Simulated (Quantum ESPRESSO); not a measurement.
# Magnetic state of PrSb from several starts

Does PrSb prefer parallel or opposed moments, or none?

Calculated with Quantum ESPRESSO 7.5; PBE with U = 4.8 eV on Pr f (atomic projectors); plane waves with SSSP 1.3 efficiency PBE potentials, no spin-orbit coupling.

The database entry behind the starting cell differs from later determinations by our own check (about 0.3 % short), so it need not match the best structure at ambient conditions.

## (1) The structure

It takes space group Fm-3m (No. 225, cubic). Conventional cell: a = 6.361 Å, b = 6.361 Å, c = 6.361 Å, α = 90.00°, β = 90.00°, γ = 90.00°. Nearest to Pr lie 6 Sb at 3.18 Å. Nearest to Sb lie 6 Pr at 3.18 Å. Farther neighbours are not listed.

The cell comes from the Crystallography Open Database.

## (2) Run 1, typed as ferro +

The signs are those of the starting moments on the seeded atoms, the atoms that are given a moment.

File pw.in:

```
&CONTROL
  calculation = 'scf'
  prefix = 'pwscf'
  outdir = './tmp'
  pseudo_dir = './pseudo'
  disk_io = 'nowf'
/
&SYSTEM
  ibrav = 0
  nat = 2
  ntyp = 2
  ecutwfc = 50
  ecutrho = 400
  nbnd = 22
  occupations = 'smearing'
  smearing = 'fd'
  degauss = 0.00999582
  nspin = 2
  starting_magnetization(1) = 0.1538
  starting_magnetization(2) = 0
/
&ELECTRONS
  conv_thr = 4d-09
  electron_maxstep = 150
  mixing_beta = 0.3
/
ATOMIC_SPECIES
Pr    140.9077 Pr.paw.z_13.atompaw.wentzcovitch.v1.2.upf
Sb    121.7600 sb_pbe_v1.4.uspp.F.UPF
CELL_PARAMETERS bohr
   0.0000000000    6.0102739394    6.0102739394
   6.0102739394    0.0000000000    6.0102739394
   6.0102739394    6.0102739394    0.0000000000
ATOMIC_POSITIONS crystal
Pr      0.0000000000    0.0000000000    0.0000000000
Sb      0.5000000000    0.5000000000    0.5000000000
K_POINTS automatic
8 8 8 0 0 0
HUBBARD {atomic}
U Pr-4f 4.8000
```

On the command line:

```console
> OMP_NUM_THREADS=1 mpirun -n 2 pw.x -nk 2 -in pw.in > pw.out
```

Log:

```text
Program PWSCF v.7.5 starts

     file Pr.paw.z_13.atompaw.wentzcovitch.v1.2.upf: wavefunction(s)  6S 0P 5D 0D 0F renormalized
     Message from routine setup:
     using ibrav=0 with symmetry is DISCOURAGED, use correct ibrav instead

     K-points division:     npool     =       2
     Subspace diagonalization in iterative solution of the eigenvalue problem:

     G-vector sticks info
     --------------------
     sticks:   dense  smooth     PW     G-vecs:    dense   smooth      PW
     Sum        1993    1003    301                58767    20827    3479

     Using Slab Decomposition

     bravais-lattice index     =            0
     lattice parameter (alat)  =       8.4998  a.u.
     unit-cell volume          =     434.2230 (a.u.)^3
     number of atoms/cell      =            2
     number of atomic types    =            2
     number of electrons       =        28.00
     number of Kohn-Sham states=           22
     kinetic-energy cutoff     =      50.0000  Ry
     charge density cutoff     =     400.0000  Ry
     scf convergence threshold =      4.0E-09
     mixing beta               =       0.3000
     number of iterations used =            8  plain     mixing
     Exchange-correlation=  SLA  PW   PBX  PBC
                           (   1   4   3   4   0   0   0)
     Hubbard projectors: atomic
     Hubbard parameters of DFT+U (Dudarev formulation) in eV:
     U(Pr-4f) =  4.8000

     Internal variables: lda_plus_u =T, lda_plus_u_kind = 0

     Internal variables: orbital_resolved =F, hub_pot_fix =F, apply_U = F

     celldm(1)=   8.499811  celldm(2)=   0.000000  celldm(3)=   0.000000
     celldm(4)=   0.000000  celldm(5)=   0.000000  celldm(6)=   0.000000

     crystal axes: (cart. coord. in units of alat)
               a(1) = (   0.000000   0.707107   0.707107 )
               a(2) = (   0.707107   0.000000   0.707107 )
               a(3) = (   0.707107   0.707107   0.000000 )

     reciprocal axes: (cart. coord. in units 2 pi/alat)
               b(1) = ( -0.707107  0.707107  0.707107 )
               b(2) = (  0.707107 -0.707107  0.707107 )
               b(3) = (  0.707107  0.707107 -0.707107 )

     PseudoPot. # 1 for Pr read from file:
     Pr.paw.z_13.atompaw.wentzcovitch.v1.2.upf
     Pseudo is Projector augmented-wave + core cor, Zval = 13.0
     Generated using ATOMPAW code
     Shape of augmentation charge: BESSEL
     Using radial grid of 1103 points,  8 beta functions with:
                l(1) =   0
                l(2) =   0
                l(3) =   1
                l(4) =   1
                l(5) =   2
                l(6) =   2
                l(7) =   3
                l(8) =   3
     Q(r) pseudized with 0 coefficients

     PseudoPot. # 2 for Sb read from file:
     sb_pbe_v1.4.uspp.F.UPF
     Pseudo is Ultrasoft + core correction, Zval = 15.0
     Generated by new atomic code, or converted to UPF format
     Using radial grid of  891 points,  6 beta functions with:
                l(1) =   0
                l(2) =   0
                l(3) =   1
                l(4) =   1
                l(5) =   2
                l(6) =   2
     Q(r) pseudized with  8 coefficients,  rinner =    1.350   1.350   1.350
                                                       1.350   1.350

     atomic species   valence    mass     pseudopotential
     Pr               13.00   140.90770     Pr( 1.00)
     Sb               15.00   121.76000     Sb( 1.00)

     Starting magnetic structure
     atomic species   magnetization
     Pr              0.154
     Sb              0.000

     48 Sym. Ops., with inversion, found

   Cartesian axes

     site n.     atom                  positions (alat units)
         1        Pr     tau(   1) = (   0.0000000   0.0000000   0.0000000  )
         2        Sb     tau(   2) = (   0.7071068   0.7071068   0.7071068  )

     number of k points=    29  Fermi-Dirac smearing, width (Ry)=  0.0100
                       cart. coord. in units 2pi/alat
        k(    1) = (   0.0000000   0.0000000   0.0000000), wk =   0.0019531
        k(    2) = (   0.0883883   0.0883883  -0.0883883), wk =   0.0156250
        k(    3) = (   0.1767767   0.1767767  -0.1767767), wk =   0.0156250
        k(    4) = (   0.2651650   0.2651650  -0.2651650), wk =   0.0156250
        k(    5) = (  -0.3535534  -0.3535534   0.3535534), wk =   0.0078125
        [... 24 further k-points ...]

     Dense  grid:    58767 G-vectors     FFT dimensions: (  60,  60,  60)

     Smooth grid:    20827 G-vectors     FFT dimensions: (  40,  40,  40)

     Check: negative core charge=   -0.000001
     Generating pointlists ...
     new r_m :   0.2917 (alat units)  2.4792 (a.u.) for type    1
     new r_m :   0.2917 (alat units)  2.4792 (a.u.) for type    2

     Initial potential from superposition of free atoms

     starting charge      26.9926, renormalised to      28.0000

     STARTING HUBBARD OCCUPATIONS:

     =================== HUBBARD OCCUPATIONS ===================
     ------------------------ ATOM    1 ------------------------
     Tr[ns(  1)] (up, down, total) =   2.00000  0.00000  2.00000
     Atomic magnetic moment for atom   1 =   2.00000
     [... lines left out ...]
     Number of occupied Hubbard levels =    2.0000

     Atomic wfc used for Hubbard projectors are NOT orthogonalized

     Starting wfcs are   41 randomized atomic wfcs
     Checking if some PAW data can be deallocated...

     Self-consistent Calculation

     iteration #  1     ecut=    50.00 Ry     beta= 0.30
     Davidson diagonalization with overlap
     ethr =  1.00E-02,  avg # of iterations =  2.1

     =================== HUBBARD OCCUPATIONS ===================
     ------------------------ ATOM    1 ------------------------
     Tr[ns(  1)] (up, down, total) =   0.32772  0.06523  0.39296
     Atomic magnetic moment for atom   1 =   0.26249
     [... lines left out ...]
     Number of occupied Hubbard levels =    0.3930

     total energy              =    -692.48929451 Ry
     estimated scf accuracy    <       2.11023006 Ry

     total magnetization       =     0.64 Bohr mag/cell
     absolute magnetization    =     0.73 Bohr mag/cell

     iteration #  2     ecut=    50.00 Ry     beta= 0.30
     Davidson diagonalization with overlap
     ethr =  7.54E-03,  avg # of iterations =  3.2

     total energy              =    -691.23593647 Ry
     estimated scf accuracy    <      21.34033162 Ry

     total magnetization       =     5.76 Bohr mag/cell
     absolute magnetization    =     5.76 Bohr mag/cell

     iteration #  3     ecut=    50.00 Ry     beta= 0.30
     Davidson diagonalization with overlap
     ethr =  7.54E-03,  avg # of iterations =  2.4

     total energy              =    -692.99920419 Ry
     estimated scf accuracy    <       0.86425612 Ry

     total magnetization       =     0.94 Bohr mag/cell
     absolute magnetization    =     1.06 Bohr mag/cell

     [... further iterations left out ...]

     iteration # 32     ecut=    50.00 Ry     beta= 0.30
     Davidson diagonalization with overlap
     ethr =  9.51E-10,  avg # of iterations =  3.2

     total energy              =    -693.20573827 Ry
     estimated scf accuracy    <       0.00000020 Ry

     total magnetization       =     2.04 Bohr mag/cell
     absolute magnetization    =     2.21 Bohr mag/cell

     iteration # 33     ecut=    50.00 Ry     beta= 0.30
     Davidson diagonalization with overlap
     ethr =  6.98E-10,  avg # of iterations =  1.0

     total energy              =    -693.20573823 Ry
     estimated scf accuracy    <       0.00000008 Ry

     total magnetization       =     2.04 Bohr mag/cell
     absolute magnetization    =     2.20 Bohr mag/cell

     iteration # 34     ecut=    50.00 Ry     beta= 0.30
     Davidson diagonalization with overlap
     ethr =  2.96E-10,  avg # of iterations =  3.3

     total energy              =    -693.20573825 Ry
     estimated scf accuracy    <       0.00000004 Ry

     total magnetization       =     2.04 Bohr mag/cell
     absolute magnetization    =     2.20 Bohr mag/cell

     iteration # 35     ecut=    50.00 Ry     beta= 0.30
     Davidson diagonalization with overlap
     ethr =  1.59E-10,  avg # of iterations =  2.0

     Magnetic moment per site  (integrated on atomic sphere of radius R)
     atom   1 (R=0.292)  charge= 10.5404  magn=  2.0602
     atom   2 (R=0.292)  charge= 13.5516  magn= -0.0711

     End of self-consistent calculation

     =================== HUBBARD OCCUPATIONS ===================
     ------------------------ ATOM    1 ------------------------
     Tr[ns(  1)] (up, down, total) =   2.15875  0.04314  2.20189
     Atomic magnetic moment for atom   1 =   2.11560
     [... lines left out ...]
     Number of occupied Hubbard levels =    2.2019

     [... lines left out ...]
     the Fermi energy is    10.5569 ev

!    total energy              =    -693.20573826 Ry
     estimated scf accuracy    <          2.2E-10 Ry
     smearing contrib. (-TS)   =      -0.03688540 Ry
     internal energy E=F+TS    =    -693.16885286 Ry

     The total energy is F=E-TS. E is the sum of the following terms:
     one-electron contribution =    -100.77339826 Ry
     hartree contribution      =      68.63036526 Ry
     xc contribution           =     -56.19439578 Ry
     ewald contribution        =    -185.63475682 Ry
     Hubbard energy            =       0.25131635 Ry
     one-center paw contrib.   =    -419.44798361 Ry

     total magnetization       =     2.04 Bohr mag/cell
     absolute magnetization    =     2.20 Bohr mag/cell

     convergence has been achieved in  35 iterations

=------------------------------------------------------------------------------=
   JOB DONE.
=------------------------------------------------------------------------------=
```

The job ended after 2.6 min (2 MPI ranks of Intel Xeon Platinum 8559C (Emerald Rapids), shared host; peak memory 0.78 GiB; 5.3 min of CPU time).

Spin moment in the atom's sphere by atom:

```tsv
atom	spin moment in the atom's sphere (μB)
Pr1	2.06
Sb2	-0.07
```

Numbers from this step:

* smearing term TS: 0.5019 eV
* magnetization: 2.036 μB
* absolute magnetization: 2.205 μB
* final state: ferromagnetic

[end of part 1 of 2]

[Logs and program files are shortened in this print: banners, set-up blocks, solver, clock and traceback lines can be left out without a mark of their own.]

[Logs are printed without paths, hosts, clocks, repeated set-up lines and the standing remarks that a program may print on its own settings, such as how far it seeks lower states.]

[Hosts, paths, dates, database ids (printed as entryN), source tags and the programs' standing remarks are cut or masked in the printed files.]

[Where a cell is said to come from a database of computed structures, the database is the Materials Project.]
